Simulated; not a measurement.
ZnSnN2 (Pna2_1), computed twice by G0W0.

```yaml
crystal:
  lattice:
    - [5.85427, 0.00000, 0.00000]
    - [0.00000, 6.73745, 0.00000]
    - [0.00000, 0.00000, 5.48058]
  atoms:
    - { symbol: Zn, position: [0.58306, 0.87495, 0.99881] }
    - { symbol: Zn, position: [0.41694, 0.12505, 0.49881] }
    - { symbol: Zn, position: [0.91694, 0.37495, 0.49881] }
    - { symbol: Zn, position: [0.08306, 0.62505, 0.99881] }
    - { symbol: Sn, position: [0.58840, 0.37506, 0.99927] }
    - { symbol: Sn, position: [0.41160, 0.62494, 0.49927] }
    - { symbol: Sn, position: [0.91160, 0.87506, 0.49927] }
    - { symbol: Sn, position: [0.08840, 0.12494, 0.99927] }
    - { symbol: N, position: [0.58240, 0.37437, 0.37835] }
    - { symbol: N, position: [0.41760, 0.62563, 0.87835] }
    - { symbol: N, position: [0.91760, 0.87437, 0.87835] }
    - { symbol: N, position: [0.08240, 0.12563, 0.37835] }
    - { symbol: N, position: [0.57972, 0.87579, 0.37356] }
    - { symbol: N, position: [0.42028, 0.12421, 0.87356] }
    - { symbol: N, position: [0.92028, 0.37579, 0.87356] }
    - { symbol: N, position: [0.07972, 0.62421, 0.37356] }
```

The cell and positions are those that the Materials Project relaxed with its own functionals (PBE, PBE+U or r2SCAN), kept fixed.

The first (start PBE with 35 % exact exchange, 2×2×2 mesh, 901 empty bands, screening to 150 eV, PAW set soft_1 files; 1 × NVIDIA H100 80GB HBM3 (shared by 6 runs) with 2 threads of AMD EPYC 7R13 (Zen 3), shared host) gave, on its mesh: starting gap 2.83 eV, G0W0 gap 1.97 eV, RPA ε∞ (mean) 5.41, 2.8 min.

The second gave: starting gap 0.36 eV, G0W0 gap 0.76 eV, RPA ε∞ (mean) 179.42, 48 s.

What was changed in the input? Choose among start, files, mesh, bands and cutoff, frequency model or another key.

Changed: start from PBE with 35 % exact exchange to PBE+U(Zn-d,8). A jump of this size in the start, with ε∞ moving the other way, marks another functional. Other changes could give like numbers; this is the one that was made.

Limits: not at the basis limit; screening runs away on this mesh; d shell near the gap, gap tends to lie low; no spin-orbit coupling; coarse k mesh.

[Paths, hosts, dates, memory and timing lines, banners, echoed tables and standing remarks are left out of the program output.]

[Logs are printed without paths, hosts, clocks, repeated set-up lines and the standing remarks that a program may print on its own settings, such as how far it seeks lower states.]

[Runs of the session that timed out or met a known fault of the program may be left out.]

[Cells called generated may have been cut or substituted from an entry of the Crystallography Open Database or the Materials Project.]

[Hosts, paths, dates, database ids (printed as entryN), source tags and the programs' standing remarks are cut or masked in the printed files.]
